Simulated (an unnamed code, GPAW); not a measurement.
# Optical response of a layer of PtI2 (model structure), part 2 of 2

A sheet has no bulk dielectric constant, so the results for PtI2 (model structure) are given per area. The cell was made here by substitution or stacking, whether or not such a phase is known. The cell is first relaxed with the unnamed code.

GPAW 26.7.0; DFT, PBE, plane-wave PAW (GPAW data sets), scalar-relativistic, RPA, optical limit.

So far: Set-up; Relaxation.

## (3) Ground state

First the ground state: is it a metal or has it a gap?

This step: DFT, PBE, plane-wave PAW (GPAW data sets), scalar-relativistic, ground state (GPAW 26.7.0).

The cell differs from the one that the last finished run ended in (c 30.520 → 19.272 Å).

gs.py reads:

```python
from ase import Atoms
from ase.dft.bandgap import bandgap
from gpaw import GPAW, PW, FermiDirac

atoms = Atoms(['Pt', 'I', 'I'],
              cell=[[4.047245657715, -0.000000002922, 0.000000000000],
                    [2.023622831388, 3.505017553476, 0.000000000000],
                    [0.000000000000, 0.000000000000, 19.272333330000]],
              scaled_positions=[[1.000000000000, 1.000000000000, 0.500000000000],
                                [0.333333333333, 0.333333333333, 0.580549546300],
                                [0.666666666667, 0.666666666667, 0.419450453700]],
              pbc=[True, True, False])
atoms.calc = GPAW(mode=PW(450), xc='PBE', kpts={'size': (6, 6, 1), 'gamma': True},
                  occupations=FermiDirac(0.05), maxiter=150, txt='gs.txt')
print('energy (eV)', atoms.get_potential_energy())
print('Fermi level (eV)', atoms.calc.get_fermi_level())
print('valence electrons', atoms.calc.get_number_of_electrons())
print('gap (eV)', bandgap(atoms.calc, output=None)[0])
print('direct gap (eV)', bandgap(atoms.calc, direct=True, output=None)[0])
atoms.calc.write('gs.gpw')
```

Launch:

```bash
> OMP_NUM_THREADS=1 python gs.py
```

Numbers of over 12 decimals in the logs are rounded to 6 here.

The log of the run:

```text
__  _  _
 | _ |_)|_||  |
 |__||  | ||/\| - 26.7.0

Versions:
  Python: 3.12.14
  ASE:    3.29.0
  Numpy:  2.5.5
  Scipy:  1.18.1
  Libxc:  7.0.0

Input parameters:
  mode=PW(ecut=450.000000),
  kpts=MonkhorstPack(size=(6, 6, 1), gamma=True),
  maxiter=150,
  occupations=Occupations(name='fermi-dirac', width=0.05, fixmagmom=False),
  xc=XC(name='PBE')

Diagonalizing LCAO Hamiltonian
Converting LCAO to pw mode

       I
                   Pt

             I

Atoms  # Å, Bohr magnetons
|   | symbol |        x |        y |         z |    initial magnetic moments |
| 0 |     Pt | 6.070868 | 3.505018 |  9.636167 | ( 0.0000,  0.0000,  0.0000) |
| 1 |      I | 2.023623 | 1.168339 | 11.188544 | ( 0.0000,  0.0000,  0.0000) |
| 2 |      I | 4.047246 | 2.336678 |  8.083789 | ( 0.0000,  0.0000,  0.0000) |

Unit cell  # Å
| periodic |        x |         y |         z |   lengths |    angles |
|      yes | 4.047246 | -0.000000 |  0.000000 |  4.047246 | 90.000000 |
|      yes | 2.023623 |  3.505018 |  0.000000 |  4.047246 | 90.000000 |
|       no | 0.000000 |  0.000000 | 19.272333 | 19.272333 | 60.000000 |

Number of symmetries: 12
Symmetry operations  # r_c * U_cc + t_c -> r_c
|    | kind |            matrix            |
|  0 |  C2  |  1, 0, 0,  1,-1, 0,  0, 0,-1 |
|  1 |  E   |  1, 0, 0,  0, 1, 0,  0, 0, 1 |
|  2 |  S6  |  1,-1, 0,  1, 0, 0,  0, 0,-1 |
|  3 |  σ   |  1,-1, 0,  0,-1, 0,  0, 0, 1 |
|  4 |  σ   |  0, 1, 0,  1, 0, 0,  0, 0, 1 |
|  5 |  S6  |  0, 1, 0, -1, 1, 0,  0, 0,-1 |
|  6 |  C3  |  0,-1, 0,  1,-1, 0,  0, 0, 1 |
|  7 |  C2  |  0,-1, 0, -1, 0, 0,  0, 0,-1 |
|  8 |  C2  | -1, 1, 0,  0, 1, 0,  0, 0,-1 |
|  9 |  C3  | -1, 1, 0, -1, 0, 0,  0, 0, 1 |
| 10 |  i   | -1, 0, 0,  0,-1, 0,  0, 0,-1 |
| 11 |  σ   | -1, 0, 0, -1, 1, 0,  0, 0, 1 |

BZ-sampling:
  Number of BZ points: 36
  Number of IBZ points: 7

  Monkhorst-Pack size: [6, 6, 1]
  Monkhorst-Pack shift: [0.083333, 0.083333, 0.0]

K-points  # in reciprocal-cell coordinates
|   |                                coordinates |     weight |
| 0 | (  0.00000000,   0.00000000,   0.00000000) | 0.02777778 |
| 1 | (  0.16666667,   0.16666667,   0.00000000) | 0.16666667 |
| 2 | (  0.33333333,  -0.33333333,   0.00000000) | 0.05555556 |
| 3 | (  0.33333333,   0.16666667,   0.00000000) | 0.16666667 |
| 4 | (  0.33333333,   0.33333333,   0.00000000) | 0.16666667 |
| 5 | (  0.50000000,   0.33333333,   0.00000000) | 0.33333333 |
| 6 | (  0.50000000,   0.50000000,   0.00000000) | 0.08333333 |

Plane wave coefficients: 5953
Cutoff: 450.000000 eV

Spin-components: 1 (collinear spins)
Bands:           20
Projectors:      16
Spin-degeneracy: 2
Datatype:        complex128

Parallelization:
  kpt:    1
  domain: 1
  band:   1

Density:
  Valence electrons: 30.0
  Components: 1
  Grid points: [20 20 96]
  Charge: 0.0  # |e|

Potential:
  Grid points: [20 20 96]

species:
  Pt:
    name:    Platinum
    id:
    Z:       78.0
    valence: 16
    core:    62
    charge:  0.0  # [|e|]
    compensation charges:
      type: gauss
      rc: 0.41  # [Å]
      lmax: 2
    cutoffs:
      filter: 2.26  # [Å]
      core: 2.26  # [Å]
    projectors
    | kind |    occ | energy [eV] | rcut [Å] |
    |   6s |  1.000 |      -5.628 |    1.307 |
    |   5p |  6.000 |     -56.051 |    1.371 |
    |   6p |  0.000 |      -0.845 |    1.371 |
    |   5d |  9.000 |      -6.153 |    1.307 |
    |    s |        |      21.583 |    1.307 |
    |    d |        |      21.058 |    1.307 |

    Using partial waves for Pt as LCAO basis

  I:
    name:    Iodine
    id:
    Z:       53.0
    valence: 7
    core:    46
    charge:  0.0  # [|e|]
    compensation charges:
      type: gauss
      rc: 0.37  # [Å]
      lmax: 2
    cutoffs:
      filter: 2.06  # [Å]
      core: 2.90  # [Å]
    projectors
    | kind |    occ | energy [eV] | rcut [Å] |
    |   5s |  2.000 |     -17.382 |    1.164 |
    |   5p |  5.000 |      -7.088 |    1.164 |
    |    s |        |       9.829 |    1.164 |
    |    p |        |      20.123 |    1.164 |
    |    d |        |       0.000 |    1.164 |

    Using partial waves for I as LCAO basis

Reference energy: -887456.954100  # eV

eigensolver:
  PPCG
  Converge bands: occupied
  niter=2

density mixing:
  MSR1-Mixer
  Pratt-step length: 0.05
  Maximum mixing coefficient: 0.75
  Old densities: 10
  SVD Regularization: 0.005
  Good broyden scale: 1.0
  Trust region scale: 1.0
  Backstep threshold: 4.0
  History deletion threshold: 6.0
  Fourier metric: weight=20.0, sigma=0.015

occupation numbers:
  Fermi-Dirac:
    width: 0.0500  # eV

poisson solver:
  ecut: 3600.000000  # eV

xc functional:
  name: PBE with 2 nearest neighbor stencil

convergence criteria:
- Maximum [total energy] change in last 3 cyles: 0.0005 eV / valence electron
- Maximum integral of absolute [dens]ity change: 0.0001 electrons / valence electron
- Maximum integral of absolute [eigenst]ate change: 4e-08 eV^2 / valence electron
maximum number of iterations: 150

SCF iterations
|iter     |      energy | eigst |  dens |
|iter:   1||   -9.170304 | +0.05 |       |
|iter:   2||   -9.156378 | -1.82 | -1.43 |
|iter:   3||   -9.057664 | -1.69 | -1.46 |
|iter:   4||   -9.058661 | -2.23 | -1.94 |
|iter:   5||   -9.051052c| -2.67 | -2.11 |
|iter:   6||   -9.051176c| -3.42 | -2.49 |
|iter:   7||   -9.051250c| -4.04 | -3.20 |
|iter:   8||   -9.051258c| -4.52 | -4.14c|
|iter:   9||   -9.051259c| -4.99 | -4.59c|
|iter:  10||   -9.051260c| -5.41 | -4.97c|
|iter:  11||   -9.051260c| -5.91 | -5.44c|
|iter:  12||   -9.051260c| -6.43 | -5.99c|
|iter:  13||   -9.051260c| -6.91 | -6.35c|
|iter:  14||   -9.051260c| -7.35 | -6.36c|
|iter:  15||   -9.051260c| -7.67c| -6.92c|

Converged in 15 steps
Energy contributions relative to reference atoms: (reference = -887456.954100)

Energy contributions:
  Kinetic:          -0.785521
  Coulomb:           0.598359
  Zero:             -0.609815
  External:          0.000000
  Xc:               -8.238807
  Entropy:          -0.030953
  Spinorbit:         0.000000
  ----------------------------
  Free energy:      -9.066736
  Extrapolated:     -9.051260

dipole moment: (-20.433105, -11.797059, 0.000172)  # |e|*Ang

Fermi level: -1.092
Eigenvalues  # (at kpt = [0.000, 0.000, 0.000])
| band index |      eig [eV] | occ [0-2] |
|          0 |       -53.509 |     2.000 |
|        ... |               |           |
|          6 |        -5.843 |     2.000 |
|          7 |        -5.843 |     2.000 |
|          8 |        -3.880 |     2.000 |
|          9 |        -3.880 |     2.000 |
|         10 |        -3.578 |     2.000 |
|         11 |        -3.330 |     2.000 |
|         12 |        -2.896 |     2.000 |
|         13 |        -2.896 |     2.000 |
|         14 |        -0.514 |     0.000 |
|         15 |        -0.514 |     0.000 |
|         16 |         1.568 |     0.000 |
|         17 |         2.662 |     0.000 |
|         18 |         3.074 |     0.000 |
|         19 |         3.282 |     0.000 |

No gap
No difference between direct/indirect transitions
vacuum-level: 3.519  # V

--- standard output ---
energy (eV) -9.051260
Fermi level (eV) -1.091827
valence electrons 30.0
gap (eV) 0.0
direct gap (eV) 0.0
```

This step gave:

| Property | Result |
| --- | --- |
| energy | -9.051 eV |
| Fermi energy | -1.092 eV |
| electrons | 30 |

There are states at the Fermi level within the smearing, so the occupations stay smeared and the carriers get a Drude term.

## (4) Bands for the response

The response needs many more empty bands than the density does.

This step: DFT, PBE, plane-wave PAW (GPAW data sets), scalar-relativistic, bands at fixed density (GPAW 26.7.0).

nscf.py reads:

```python
from ase.dft.bandgap import bandgap
from gpaw import GPAW, FermiDirac

calc = GPAW('gs.gpw').fixed_density(kpts={'size': (24, 24, 1), 'gamma': True}, nbands=63, convergence={'bands': 57},
                                    occupations=FermiDirac(0.05), txt='nscf.txt')
print('gap (eV)', bandgap(calc, output=None)[0])
print('direct gap (eV)', bandgap(calc, direct=True, output=None)[0])
print('top band over the Fermi level (eV)', min(calc.get_eigenvalues(kpt=k)[56] for k in range(len(calc.get_ibz_k_points()))) - calc.get_fermi_level())
calc.write('full.gpw', mode='all')
```

Launch:

```bash
> OMP_NUM_THREADS=1 python nscf.py
```

The log of the run:

```text
Diagonalizing LCAO Hamiltonian
Converting LCAO to pw mode
convergence criteria:
- Maximum integral of absolute [eigenst]ate change: 4e-08 eV^2 / valence electron
maximum number of iterations: 150

SCF iterations
|iter     |      energy | eigst |  dens |
|iter:   1||             | +3.51 |       |
|iter:   2||             | +2.09 |       |
|iter:   3||             | +1.11 |       |
|iter:   4||             | -0.15 |       |
|iter:   5||             | -1.15 |       |
|iter:   6||             | -2.06 |       |
|iter:   7||             | -2.81 |       |
|iter:   8||             | -3.61 |       |
|iter:   9||             | -4.28 |       |
|iter:  10||             | -5.04 |       |
|iter:  11||             | -5.69 |       |
|iter:  12||             | -6.37 |       |
|iter:  13||             | -6.95 |       |
|iter:  14||             | -7.50c|       |
SCF steps: 14
  __  _  _
 | _ |_)|_||  |
 |__||  | ||/\| - 26.7.0

Versions:
  Python: 3.12.14
  ASE:    3.29.0
  Numpy:  2.5.5
  Scipy:  1.18.1
  Libxc:  7.0.0

Input parameters:
  mode=PW(ecut=450.000000),
  convergence={'bands': 57},
  gpts=array([20, 20, 96]),
  kpts=MonkhorstPack(size=(24, 24, 1), gamma=True),
  maxiter=150,
  nbands=63,
  occupations=Occupations(name='fermi-dirac', width=0.05, fixmagmom=False),
  parallel={},
  xc=XC(name='PBE')

--- standard output ---
gap (eV) 0.0
direct gap (eV) 0.0
top band over the Fermi level (eV) 17.296767
```

## (5) Dielectric function, RPA

Local fields let the induced charge screen the field inside the cell, which as a rule lowers ε, most along directions where the density is uneven.

This step: DFT, PBE, plane-wave PAW (GPAW data sets), scalar-relativistic, RPA, optical limit (GPAW 26.7.0).

df.py reads:

```python
from gpaw.response.df import DielectricFunction

df = DielectricFunction('full.gpw', frequencies={'type': 'nonlinear', 'domega0': 0.03, 'omega2': 8},
                        ecut=50,
                        eta=0.05,
                        nbands=57,
                        truncation='2D',
                        rate=0.03,
                        txt='df.txt')
for direction in ['x', 'z']:
    df.get_polarizability(xc='RPA', direction=direction, filename=f'df_{direction}.csv')
```

Launch:

```bash
> OMP_NUM_THREADS=1 python df.py
```

The log of the run:

```text
Using integrator: PointIntegrator
NonLinearFrequencyDescriptor(from 0.000 to 71.584 eV, 508 points)
Nonperiodic BCs:  [False False  True]
Using integrator: PointIntegrator
NonLinearFrequencyDescriptor(from 0.000 to 71.584 eV, 508 points)
Nonperiodic BCs:  [False False  True]
Using integrator: PointIntegrator

Calculating chi0 body with:
    Ground state adapter containing:
    Number of spins: 1
    Number of kpoints: 576
    Number of irreducible kpoints: 61
    Number of completely occupied states: 14
    Number of partially occupied states: 16

    Linear response parametrization:
    q_c: [0.0, 0.0, 0.0]
    Number of frequency points: 508
    Planewave cutoff: 50.0
    Number of bands: 57
    Number of planewaves: 221
    Broadening (eta): 0.05

Integrating chi0 body.

Symmetries of q_c:
    Direct symmetries (Uq -> q): 12
    Indirect symmetries (TUq -> q): 0
In total 12 allowed symmetries.

61 groups of equivalent kpoints. 89.409722% reduction.

Integral kind: spectral function

Calculating chi0 optical extensions with:
    Ground state adapter containing:
    Number of spins: 1
    Number of kpoints: 576
    Number of irreducible kpoints: 61
    Number of completely occupied states: 14
    Number of partially occupied states: 16

    Linear response parametrization:
    Number of frequency points: 508
    Planewave cutoff: 50.0
    Number of bands: 57
    Number of planewaves: 221
    Broadening (eta): 0.05
Integrating chi0 head and wings.

Symmetries of q_c:
    Direct symmetries (Uq -> q): 12
    Indirect symmetries (TUq -> q): 0
In total 12 allowed symmetries.

61 groups of equivalent kpoints. 89.409722% reduction.

Integral kind: spectral function wings

Calculating drude chi0 with:
    Number of frequency points:508
    Plasma frequency decay rate: 0.03 eV

    Ground state adapter containing:
    Number of spins: 1
    Number of kpoints: 576
    Number of irreducible kpoints: 61
    Number of completely occupied states: 14
    Number of partially occupied states: 16

Symmetries of q_c:
    Direct symmetries (Uq -> q): 12
    Indirect symmetries (TUq -> q): 0
In total 12 allowed symmetries.

61 groups of equivalent kpoints. 89.409722% reduction.

Integral kind: intraband
Plasma frequency:
[[2.21+0.j 0.  +0.j 0.  +0.j]
 [0.  +0.j 2.21+0.j 0.  -0.j]
 [0.  +0.j 0.  -0.j 0.05+0.j]]
```

Some rows of df_x.csv (energy; Re and Im without local fields; Re and Im with them):

```text
0.000000, 8394.109211, 0.000000, 8393.512678, 0.000000
0.460735, -67.574165, 37.661737, -67.994013, 37.424356
0.943989, -11.338201, 1.507516, -11.855279, 1.491385
1.451455, -0.736104, 0.795912, -1.527597, 0.711997
1.984998, 1.574783, 5.497494, 1.456404, 4.417641
2.546682, 0.592793, 4.633556, 0.543544, 3.863848
3.138794, 0.701773, 2.334357, 0.532694, 2.027472
3.763875, 0.018863, 0.881688, -0.136770, 0.930529
4.424758, 4.848684, 4.195702, 4.474843, 3.289245
5.124608, -1.966862, 5.712413, -1.285946, 5.833023
5.866977, -0.419934, 1.889897, -0.712322, 1.820843
6.655862, 0.055441, 2.193091, -0.230428, 1.798045
7.495775, -0.688897, 1.707283, -0.780906, 1.624026
8.391833, 0.003802, 1.401313, -0.289590, 1.100945
9.349861, -0.650165, 1.919134, -0.531129, 1.567937
10.376517, -1.145811, 1.803089, -0.852171, 1.486885
11.479449, -1.179330, 1.257007, -0.778122, 1.074304
12.667487, -1.126820, 0.730913, -0.895076, 0.776749
13.950874, -1.029704, 0.738912, -0.428392, 0.636081
15.341572, -0.724456, 0.397623, -0.608200, 0.420545
16.853625, -0.689904, 0.300944, -0.525945, 0.413865
```

The absorbance of the free sheet, E ∥ x has structure finer than the step of the table below, so its rows give means over 0.5 eV, whole bins alone (the curve runs from 0.305 to 17.3 eV). Peaks (eV: height): 0.37: 16.5, 4.98: 16.3, 7.15: 9.46, 9.09: 10.2, 10.10: 10.6, 10.95: 10.3, 14.22: 6.76.

Sum at mesh points, not converged in k. Table of absorbance of the free sheet, E ∥ x by photon energy; means over each step:

photon energy (eV), absorbance of the free sheet, E ∥ x (%) and a bar:
```
      1.0        0.9 
      1.5        1.0 
      2.0        4.4 #######
      2.5        5.3 #########
      3.0        3.9 ######
      3.5        5.1 #########
      4.0        1.7 ##
      4.5        9.9 ###################
      5.0       15.5 ##############################
      5.5        8.0 ###############
      6.0        5.9 ##########
      6.5        6.6 ############
      7.0        8.1 ###############
      7.5        7.4 #############
      8.0        6.3 ###########
      8.5        6.0 ##########
      9.0        8.7 ################
      9.5        8.1 ###############
     10.0        9.5 ##################
     10.5        8.3 ###############
     11.0        9.1 #################
     11.5        7.3 #############
     12.0        6.5 ############
     12.5        6.5 ############
     13.0        5.1 #########
     13.5        4.5 #######
     14.0        5.6 ##########
     14.5        5.9 ##########
     15.0        4.8 ########
     15.5        4.2 #######
     16.0        4.0 ######
     16.5        4.0 ######
     17.0        4.1 #######
```

The Im polarisability per area has structure finer than the step of the table below, so its rows give means over 0.5 eV, whole bins alone (the curve runs from 0.305 to 17.3 eV). Peaks (eV: height): E ∥ z 0.37: 0.110, 6.99: 0.226, 13.00: 0.354, 15.73: 0.530.

Sum at mesh points, not converged in k. Im polarisability per area against photon energy; means over each step:

| photon energy (eV) | E ∥ x (Å) | E ∥ z (Å) |
| --- | --- | --- |
| 1.0 | 1.49 | 0.00229 |
| 1.5 | 1.02 | 0.00276 |
| 2.0 | 3.63 | 0.0143 |
| 2.5 | 3.53 | 0.0213 |
| 3.0 | 2.13 | 0.00959 |
| 3.5 | 2.41 | 0.0112 |
| 4.0 | 0.677 | 0.00570 |
| 4.5 | 3.89 | 0.0491 |
| 5.0 | 5.80 | 0.0772 |
| 5.5 | 2.55 | 0.0724 |
| 6.0 | 1.65 | 0.0978 |
| 6.5 | 1.70 | 0.155 |
| 7.0 | 1.97 | 0.189 |
| 7.5 | 1.67 | 0.155 |
| 8.0 | 1.32 | 0.153 |
| 8.5 | 1.17 | 0.141 |
| 9.0 | 1.66 | 0.133 |
| 9.5 | 1.47 | 0.143 |
| 10.0 | 1.65 | 0.152 |
| 10.5 | 1.36 | 0.202 |
| 11.0 | 1.44 | 0.176 |
| 11.5 | 1.07 | 0.229 |
| 12.0 | 0.917 | 0.259 |
| 12.5 | 0.876 | 0.298 |
| 13.0 | 0.650 | 0.325 |
| 13.5 | 0.545 | 0.267 |
| 14.0 | 0.670 | 0.260 |
| 14.5 | 0.676 | 0.305 |
| 15.0 | 0.531 | 0.381 |
| 15.5 | 0.448 | 0.466 |
| 16.0 | 0.406 | 0.488 |
| 16.5 | 0.399 | 0.438 |
| 17.0 | 0.392 | 0.464 |

## (6) Outcome

In words: At this level (PBE, RPA) the PtI2 sheet is metallic or nearly so and absorbs 4.6 % of green light at normal incidence. The carriers' damping of 0.03 eV is typed, not computed; it shapes the response at the lowest energies. The run has no spin polarisation; magnetic order or correlation, untested here, could change the spectrum. Spin-orbit coupling is left out although heavy atoms are present. The curves end at 17 eV, about where the summed bands run out. GPAW gives the polarisability directly, with the Coulomb interaction cut off across the sheet. In this version of GPAW the matrix elements of the optical limit are incomplete, which can lower ε − 1 by up to a tenth where first-row anions or d states rule, and shift it by more in d metals. GPAW's carrier term has the form −ωp²/(ω + i·rate)², which damps like twice the rate and fails at low energy, so the curves leave the lowest energies out. The sum runs over mesh points 0.07 Å⁻¹ apart with no interpolation, so peaks are partly noise of the mesh, and the Drude plasma energy, a sum over the Fermi surface, isn't converged.

[Machine, clock and banner lines and Python warnings are left out of the logs.]

[Logs are printed without paths, hosts, clocks, repeated set-up lines and the standing remarks that a program may print on its own settings, such as how far it seeks lower states.]

[Hosts, paths, dates, database ids (printed as entryN), source tags and the programs' standing remarks are cut or masked in the printed files.]
